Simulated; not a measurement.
# Quasiparticle gap of MoS2 (layers cut from the bulk crystal), part 2 of 2

Wanted: the fundamental gap of MoS2 (layers cut from the bulk crystal) with a many-body correction, and what it costs.

PBEsol, then G0W0 on it, plane waves, PAW. Known limits of the many-body steps: not at the basis limit; coarse mesh for a sheet; no spin-orbit coupling.

So far. Step 3 (The PBEsol band structure): The gap is direct, at (0.333, 0.333, 0.000).

## (4) G0W0 on the 9×9×1 mesh

Now the one-shot GW correction: screening in the RPA, then the self-energy of the levels asked for.

This step: G0W0 on PBEsol, plane waves, PAW.

Contents of input.yaml:

```yaml
crystal:
  lattice:
    - [3.1169016631, 0.0, 0.0]
    - [-1.5584508316, 2.6993160213, 0.0]
    - [0.0, 0.0, 29.5]
  atoms:
    - { symbol: S, position: [0.75, 0.25, 0.4469784991] }
    - { symbol: Mo, position: [0.0833333333, 0.9166666667, 0.499998919] }
    - { symbol: S, position: [0.75, 0.25, 0.5530215009] }
  periodic: [true, true, false]
kpoints:
  mp_grid: { grid: [9, 9, 1] }
hamiltonian:
  xc: pbesol
scf:
  occupations: { method: fixed }
  convergence: { dr2_threshold: 1.0e-10 }
gw:
  n_empty_bands: 330
  ecut_chi: 70.0
  qp_bands: [v2, c2]
  qp_kpoints: band_edges
  screening: { model: contour_deformation }
```

Command:

```
$ dft run input.yaml --threads 3 --pin off --max-ram 92160MiB --backend cuda --events-out ev --progress --plain --runs-dir out --devices 1 --max-vram 13GiB
```

Numbers of over 12 decimals in the logs are rounded to 6 here.

What it wrote:

```text
[...]
GPUs: using 1 of 1 available (devices: 1).
[...]
GPU FFT provider: cuFFT
GPU libraries: cuBLAS 13.8.2, cuFFT 12.4.0, cuSOLVER 12.3.4
Crystal: 3 atoms, lattice volume = 248.198 Å³
Basis set: ecut = 420 eV, 4803 PW (Γ)
Bands: 17, of which v1, the nominal top of the filled ones, is band 13 counted from 1 (12 counted from 0)
Symmetry: 12 space group operations
[...]
k-points: 12 of 81 (time reversal used)
[...]
GPU buffer pool allocated for 115200 grid points (all kernels)
[...]
SCF iter   1: F=—  HF=-6670.133702 eV  |F-HF|=—  |Δ(HF+E_count)|=         —  Δρ=3.44e-3  dr2=3.98e-2  ethr=1.77e-3  ⟨swp⟩=7.5  Hψ=1446  notcnv=0  defer=23
[...]
SCF iter  10: F=-6670.136697 eV  HF=-6670.136697 eV  |F-HF|=1.55e-11  |Δ(HF+E_count)|=  7.91e-11  Δρ=3.57e-8  dr2=3.49e-12  ethr=1.00e-12  ⟨swp⟩=2.0  Hψ=710  notcnv=0
SCF 1 converged in 10 iterations: F = -6670.136697 eV  dr2 = 3.49e-12
[...]
the band table was solved once the SCF had ended and its energy, with any forces and stress, was formed, with the checks that follow a solve (1834 applications of the Hamiltonian). They found nothing against the state; the energy, forces and stress were not computed again (output.eigenvalues in the input reference)
[...]
NSCF: frozen V_eff on 12 k-points
G₀W₀ screening: q 1/12
[... further progress lines ...]
[...]
SCF converged after 10 iterations
Free energy (F): -6670.136697 eV
[...]
Internal energy: -6670.136697 eV  (E = F + TS)
E sigma→0 (E₀):  -6670.136697 eV
Fermi energy:    -5.936557 eV
[...]
--- Band table (eV; the first three rows and the last of 12) ---
  k-point 0: bands = [... 9 lower, -7.8749, -7.3540, -7.3540, -6.1012, -2.9854, -2.9854, -2.7229, -2.7229]
  k-point 1: bands = [... 9 lower, -8.3216, -7.6548, -7.0176, -6.1754, -3.2441, -3.2003, -2.9402, -2.6624]
  k-point 2: bands = [... 9 lower, -8.2618, -7.7809, -7.1945, -6.6073, -3.7529, -3.3446, -3.0280, -2.0578]
  k-point 11: bands = [... 9 lower, -9.5146, -8.9435, -8.1760, -5.9366, -4.0413, -2.9299, -2.1768, -0.7012]
--- G₀W₀: contour deformation, 6 samples at zero and on the imaginary axis and 2 off it, 81 q-points, 330 empty bands' worth ---
  eigenvalues of the whole cell's RPA ε∞ on this k-mesh (on a slab, of 1 + 4πα/V) = 1.1676, 3.8532, 3.8532; static W/v taken at q = 0 is 0.475435
  gw.qp_kpoints: band_edges: 12 of 12 stored k-points solved, in 1 pass; an edge of the gap read off the rows below is read off those points alone
    ik  band        ε_KS         Σx   Σc(E_QP)       V_xc       Z   E_QP_lin       E_QP  E_QP is
     0    12     -7.3540   -20.3517     1.5308   -18.8486  0.7261    -7.3263    -7.3262  root
     0    13     -6.1012   -18.5192     0.9718   -17.5145  0.7268    -6.1341    -6.1341  root
     0    14     -2.9854   -13.6835    -3.9513   -18.4663  0.7273    -2.1335    -2.1538  root
     0    15     -2.9854   -13.6835    -3.9513   -18.4663  0.7273    -2.1335    -2.1538  root
     1    12     -7.0176   -18.5954     1.9740   -16.3683  0.7302    -7.2722    -7.2707  root
     1    13     -6.1754   -18.8455     1.0201   -17.8101  0.7257    -6.1907    -6.1907  root
     1    14     -3.2441   -13.3469    -3.7935   -17.8829  0.7222    -2.4843    -2.5016  root
     1    15     -3.2003   -13.7418    -4.0069   -18.6115  0.7333    -2.3167    -2.3375  root
     2    12     -7.1945   -18.0638     2.3068   -15.3928  0.7249    -7.5623    -7.5586  root
     2    13     -6.6073   -19.2706     1.2217   -18.0551  0.7210    -6.6011    -6.6011  root
     2    14     -3.7529   -13.1467    -3.7259   -17.6222  0.7306    -2.9877    -3.0033  root
     2    15     -3.3446   -14.4098    -3.8143   -19.0310  0.7199    -2.5178    -2.5377  root
     3    12     -7.1668   -19.5950     1.9786   -17.4887  0.7230    -7.2949    -7.2945  root
     3    13     -7.0073   -18.8277     1.3862   -17.4061  0.7195    -7.0428    -7.0427  root
     3    14     -3.5501   -15.4059    -4.0008   -20.3023  0.7200    -2.6305    -2.6545  root
     3    15     -3.5481   -13.9661    -4.0339   -18.8201  0.7233    -2.7075    -2.7280  root
     4    12     -6.8068   -18.9653     1.9519   -16.8133  0.7294    -7.0079    -7.0069  root
     4    13     -6.7047   -18.2282     1.3793   -16.7169  0.7303    -6.8372    -6.8368  root
     4    14     -3.4757   -16.5527    -4.3266   -21.8661  0.7150    -2.4575    -2.4889  root
     4    15     -3.0706   -15.1596    -4.5127   -20.5612  0.7086    -2.1504    -2.1817  root
     5    12     -6.8413   -18.3857     2.1200   -15.9506  0.7313    -7.1589    -7.1564  root
     5    13     -6.4325   -19.3131     1.1553   -18.1673  0.7225    -6.4230    -6.4230  root
     5    14     -3.7225   -13.1240    -3.6447   -17.5048  0.7305    -2.9715    -2.9864  root
     5    15     -3.3328   -13.8316    -4.1333   -18.8678  0.7370    -2.4075    -2.4300  root
     6    12     -7.1114   -18.5972     2.3026   -15.9704  0.7248    -7.4384    -7.4357  root
     6    13     -6.7915   -19.7286     1.3501   -18.4091  0.7187    -6.7608    -6.7608  root
     6    14     -3.9470   -13.4879    -3.6438   -17.9019  0.7326    -3.1614    -3.1768  root
     6    15     -3.3302   -14.9093    -4.1633   -19.9431  0.7166    -2.4346    -2.4597  root
     7    12     -7.6313   -19.0054     2.5309   -16.1688  0.7125    -7.9398    -7.9370  root
     7    13     -6.5760   -19.2433     1.2990   -17.9244  0.7256    -6.5959    -6.5959  root
     7    14     -3.6289   -14.7072    -3.9189   -19.4733  0.7243    -2.7609    -2.7817  root
     7    15     -3.1137   -15.8941    -4.5664   -21.4027  0.7081    -2.1371    -2.1715  root
     8    12     -7.6668   -18.3751     2.2656   -15.8328  0.7184    -7.9459    -7.9435  root
     8    13     -6.3188   -18.8241     1.1313   -17.6530  0.7310    -6.3586    -6.3585  root
     8    14     -3.4683   -16.3518    -4.1929   -21.4920  0.7150    -2.4922    -2.5210  root
     8    15     -2.8356   -15.6775    -4.6947   -21.2818  0.7033    -1.8882    -1.9259  root
     9    12     -7.3574   -18.9569     2.4491   -16.1946  0.7188    -7.6733    -7.6706  root
     9    13     -6.6228   -19.6269     1.2034   -18.4726  0.7212    -6.5738    -6.5737  root
     9    14     -3.7680   -13.7863    -3.6701   -18.2262  0.7305    -2.9822    -2.9983  root
     9    15     -3.0556   -16.2601    -4.6527   -21.8768  0.7057    -2.0540    -2.0916  root
    10    12     -7.8769   -19.3599     2.6633   -16.4072  0.7058    -8.1693    -8.1663  root
    10    13     -6.2355   -19.1861     0.7957   -18.4628  0.7276    -6.1633    -6.1631  root
    10    14     -3.6955   -15.9046    -3.8438   -20.6372  0.7212    -2.7837    -2.8068  root
    10    15     -2.7174   -12.8443    -4.3693   -18.0910  0.7273    -1.8149    -1.8400  root
    11    12     -8.1760   -19.9780     2.8176   -16.9117  0.6935    -8.4271    -8.4247  root
    11    13     -5.9366   -19.2345     0.4839   -18.8721  0.7295    -5.8153    -5.8151  root
    11    14     -4.0413   -16.1551    -3.6222   -20.6779  0.7271    -3.1202    -3.1407  root
    11    15     -2.9299   -12.5249    -4.2858   -17.6781  0.7314    -2.0394    -2.0625  root
```

The job ended after 81 s (1 × NVIDIA H100 80GB HBM3 (shared by 6 runs) with 3 threads of AMD EPYC 7R13 (Zen 3), shared host; peak memory 1.6 GiB).

Numbers from this step:

```yaml
bands_summed: 343
plane_waves_in_the_screening_matrix: 317
q_points_in_the_mesh: 81
g0w0_gap_on_the_mesh: 2.638 eV
k_of_the_valence_top: 0.3333, 0.3333, 0
k_of_the_conduction_bottom: 0.1111, 0.2222, 0
starting_gap_on_the_mesh: 1.895 eV
z_at_the_valence_top: 0.7295
z_at_the_conduction_bottom: 0.7326
least_direct_g0w0_gap_on_the_computed_points: 2.674 eV
```

The gap on the mesh goes from 1.90 eV to 2.64 eV, a correction of +0.74 eV, though a band edge has moved to another state.

Limits: finite bands, cutoff and mesh; coarse mesh for a sheet; no spin-orbit coupling. v1 is the top filled band, c1 the lowest empty one. The levels before and after the correction (eV, zero at the valence-band top of each column):

```csv
,conduction bottom,valence top
Kohn-Sham,1.90,0.00
G0W0,2.64,0.00
```

```csv
,level,occupation,energy (eV)
Kohn-Sham,(0.111 0.222 0) v2,2,-1.175
Kohn-Sham,(0.111 0.222 0) v1,2,-0.855
Kohn-Sham,(0.111 0.222 0) c1,0,1.990
Kohn-Sham,(0.111 0.222 0) c2,0,2.606
Kohn-Sham,(0.333 0.333 0) v2,2,-2.239
Kohn-Sham,(0.333 0.333 0) v1,2,0.000
Kohn-Sham,(0.333 0.333 0) c1,0,1.895
Kohn-Sham,(0.333 0.333 0) c2,0,3.007
G0W0,(0.111 0.222 0) v2,2,-1.621
G0W0,(0.111 0.222 0) v1,2,-0.946
G0W0,(0.111 0.222 0) c1,0,2.638
G0W0,(0.111 0.222 0) c2,0,3.355
G0W0,(0.333 0.333 0) v2,2,-2.610
G0W0,(0.333 0.333 0) v1,2,0.000
G0W0,(0.333 0.333 0) c1,0,2.674
G0W0,(0.333 0.333 0) c2,0,3.753
```

The parts of the quasiparticle energy at the two band edges (eV; QP = start + Σx + Σc − Vxc):

```csv
run,edge,start,Σx,Σc,Vxc,Z,QP
G0W0,valence top,-5.94,-19.23,0.48,-18.87,0.73,-5.82
G0W0,conduction bottom,-3.95,-13.49,-3.64,-17.90,0.73,-3.18
```

 Where G0W0 reorders the edges (G0W0), the two states listed lie further apart at the start than the starting gap.

## (5) Spin-orbit coupling

Spin-orbit coupling can split or shift the edges; a non-collinear run measures by how much.

This step: DFT, PBEsol with spin-orbit coupling, plane waves, PAW.

input.yaml, the sections that differ from step 4:

```yaml
kpoints:
  mp_grid: { grid: [9, 9, 1] }
  band_path:
    path: [[0.0, 0.0, 0.0], [0.5, 0.0, 0.0], [0.3333333333, 0.3333333333, 0.0]]
    npoints: 1
scf:
  occupations: { method: fixed }
  n_extra_bands: 10
magnetization:
  noncollinear: true
  spin_orbit: true
output:
  eigenvalues: true
  forces: true
  stress: true
  write_density: true
  write_potential: true
  elf: true
  volumetric_format: npy
# crystal, hamiltonian: as in step 4
# gw: removed
```

What it wrote:

```text
[...]
GPUs: using 1 of 1 available (devices: 1).
[...]
non-collinear run that drives no moment, with spin-orbit: no starting moment large enough to seed its density (crystal.atoms[].spin), no starting occupations that ask for one, no magnetisation constraint and no magnetic field, so the semilocal B_xc is pinned to zero
[...]
GPU FFT provider: cuFFT
GPU libraries: cuBLAS 13.8.2, cuFFT 12.4.0, cuSOLVER 12.3.4
Crystal: 3 atoms, lattice volume = 248.198 Å³
Basis set: ecut = 420 eV, 4803 PW (Γ), exchange–correlation on 48×48×400 points (8 copies of the dense FFT grid, shifted against one another)
Bands: 36, of which v1, the nominal top of the filled ones, is band 26 counted from 1 (25 counted from 0)
Symmetry: 12 space group operations + 12 with time reversal
[...]
k-points: 12 of 81 (time reversal used)
Projection manifold: j_resolved (fully-relativistic pseudo-atomic orbitals)
[...]
GPU buffer pool allocated for 115200 grid points (all kernels)
[...]
SCF iter   1: F=—  HF=-6672.681380 eV  |F-HF|=—  |Δ(HF+E_count)|=         —  Δρ=3.96e-2  dr2=5.51e0  dr2_m=0.00e0 (ungated)  ethr=3.10e-3  |M|=0.00e0 ∫|m|=0.00e0 μB  |m|>n=0.0e0 m-floor=0.0e0 τ_xc=0.0e0  β_m=0.30  ⟨swp⟩=7.8  Hψ=2753  notcnv=0  defer=60
[...]
SCF iter  10: F=-6671.291748 eV  HF=-6671.291748 eV  |F-HF|=6.14e-9  |Δ(HF+E_count)|=   4.26e-8  Δρ=2.79e-6  dr2=6.64e-9  dr2_m=0.00e0 (ungated)  ethr=3.85e-10  |M|=0.00e0 ∫|m|=0.00e0 μB  |m|>n=0.0e0 m-floor=0.0e0 τ_xc=0.0e0  ⟨swp⟩=42.1  Hψ=6777  notcnv=0
SCF 1 converged in 10 iterations: F = -6671.291748 eV  dr2 = 6.64e-9
[...]
WARN: The input density's exchange-correlation potential varies sharply where the density is thin. Do not read a vacuum level from v_tot or v_xc, or from such a field of the output density. On a cell that repeats whose density bears no net charge and no dipole along the vacuum's axis use v_es (v_loc + v_h of the components); under efield.dipole_correction with no amplitude use v_es + v_field, which holds any external [...]
SCF converged after 10 iterations
Magnetization: |M| = 0.0000 μB,  M = (+0.0000, +0.0000, +0.0000) μB
Absolute magnetization: 0.0000 μB (∫|m|)
  site 0: m = (+0.0000, +0.0000, +0.0000) μB, |m| = 0.0000 μB  (R = 0.98 Å)
  site 1: m = (+0.0000, +0.0000, +0.0000) μB, |m| = 0.0000 μB  (R = 0.98 Å)
  site 2: m = (+0.0000, +0.0000, +0.0000) μB, |m| = 0.0000 μB  (R = 0.98 Å)
Free energy (F): -6671.291748 eV
[...]
Internal energy: -6671.291748 eV  (E = F + TS)
E sigma→0 (E₀):  -6671.291748 eV
Fermi energy:    -5.863242 eV
[...]
--- Forces (eV/Å), atoms counted from 1 ---
  atom   1  S     -0.00000000     0.00000000    -0.05123203
  atom   2  Mo    -0.00000000     0.00000000     0.00000000
  atom   3  S     -0.00000000     0.00000000     0.05123203
  max |Σ_I F_I| component: 5.32e-17 eV/Å
--- 2D stress c σ (N/m, compression-positive) ---
        1.456048       0.000000       0.000000
        0.000000       1.456048       0.000000
        0.000000       0.000000       0.000000
  P = ½ c Tr σ = 1.4560 N/m
--- Band table (eV; the first three rows and the last of 12) ---
  k-point 0: bands = [... 22 lower, -7.3111, -7.3111, -6.0954, -6.0954, -3.0279, -3.0279, -2.9466, -2.9466, ... 6 higher]
  k-point 1: bands = [... 22 lower, -7.0181, -7.0181, -6.1707, -6.1707, -3.2563, -3.2563, -3.1891, -3.1891, ... 6 higher]
  k-point 2: bands = [... 22 lower, -7.1943, -7.1943, -6.6040, -6.6040, -3.7551, -3.7551, -3.3434, -3.3434, ... 6 higher]
  k-point 11: bands = [... 22 lower, -8.1885, -8.1653, -6.0070, -5.8632, -4.0444, -4.0421, -2.9433, -2.9102, ... 6 higher]
```

Run time: 14 s. Hardware: 1 × NVIDIA H100 80GB HBM3 (shared by 6 runs) with 3 threads; peak memory 1.1 GiB.

Numbers from this step:

```yaml
gap: 1.819 eV
valence_top_at: K
conduction_bottom_at: K
least_direct_gap: 1.819 eV
cell_height: 29.5 Å
thickness_between_outer_atoms: 3.128 Å
ionisation_potential_top_face: 5.863 eV
electron_affinity_top_face: 4.044 eV
```

The gap stands −0.08 eV against PBEsol.

With spin-orbit coupling the PBEsol gap goes from 1.895 eV to 1.819 eV, a change of −0.077 eV, read at the same corners and edge points and on the mesh. G0W0 puts an edge on another state, which the coupling shifts by another amount, so no sum is formed.

## (6) Results

| Item | Value |
| --- | --- |
| PBEsol gap | 1.90 eV, direct |
| G0W0 gap on the mesh | 2.64 eV, from k = (0.333, 0.333, 0.000) to k = (0.111, 0.222, 0.000) |
| GW settings | 9×9×1 mesh, 330 empty bands, screening to 70 eV |
| known limits | not at the basis limit; coarse mesh for a sheet; no spin-orbit coupling |

G0W0 changes the gap by +0.74 eV, from 1.90 eV to 2.64 eV on the mesh. The two states that bound the G0W0 gap shift by +0.12 and +0.77 eV on the run's own scale; in a sheet such absolute shifts are far from their band limit. G0W0 reorders the edges: its gap runs from (0.333, 0.333, 0.000) to (0.111, 0.222, 0.000), states that lie 1.99 eV apart in PBEsol. Like for like they move by +0.65 eV; the correction varies over the zone, so a rigid shift is only rough here. Z is 0.73 and 0.73 at the edges, as usual for well-defined quasiparticles. The GW step took 81 s, about 8.8 times the 9.3 s of the PBEsol step. The run is at finite bands, cutoff and mesh; with a second rung (145 bands and 38 eV gave 2.60 eV, 343 bands and 70 eV 2.64 eV), a line in one over the bands estimates the limit at 2.66 eV on this mesh. The mesh in the plane is coarse for a sheet; gap and any exciton binding can still move on denser ones. The many-body steps are scalar-relativistic: spin-orbit coupling is not in them.

[Paths, hosts, dates, memory and timing lines, banners, echoed tables and standing remarks are left out of the program output.]

[Logs are printed without paths, hosts, clocks, repeated set-up lines and the standing remarks that a program may print on its own settings, such as how far it seeks lower states.]

[Runs of the session that timed out or met a known fault of the program may be left out.]

[Cells called generated may have been cut or substituted from an entry of the Crystallography Open Database or the Materials Project.]

[Hosts, paths, dates, database ids (printed as entryN), source tags and the programs' standing remarks are cut or masked in the printed files.]
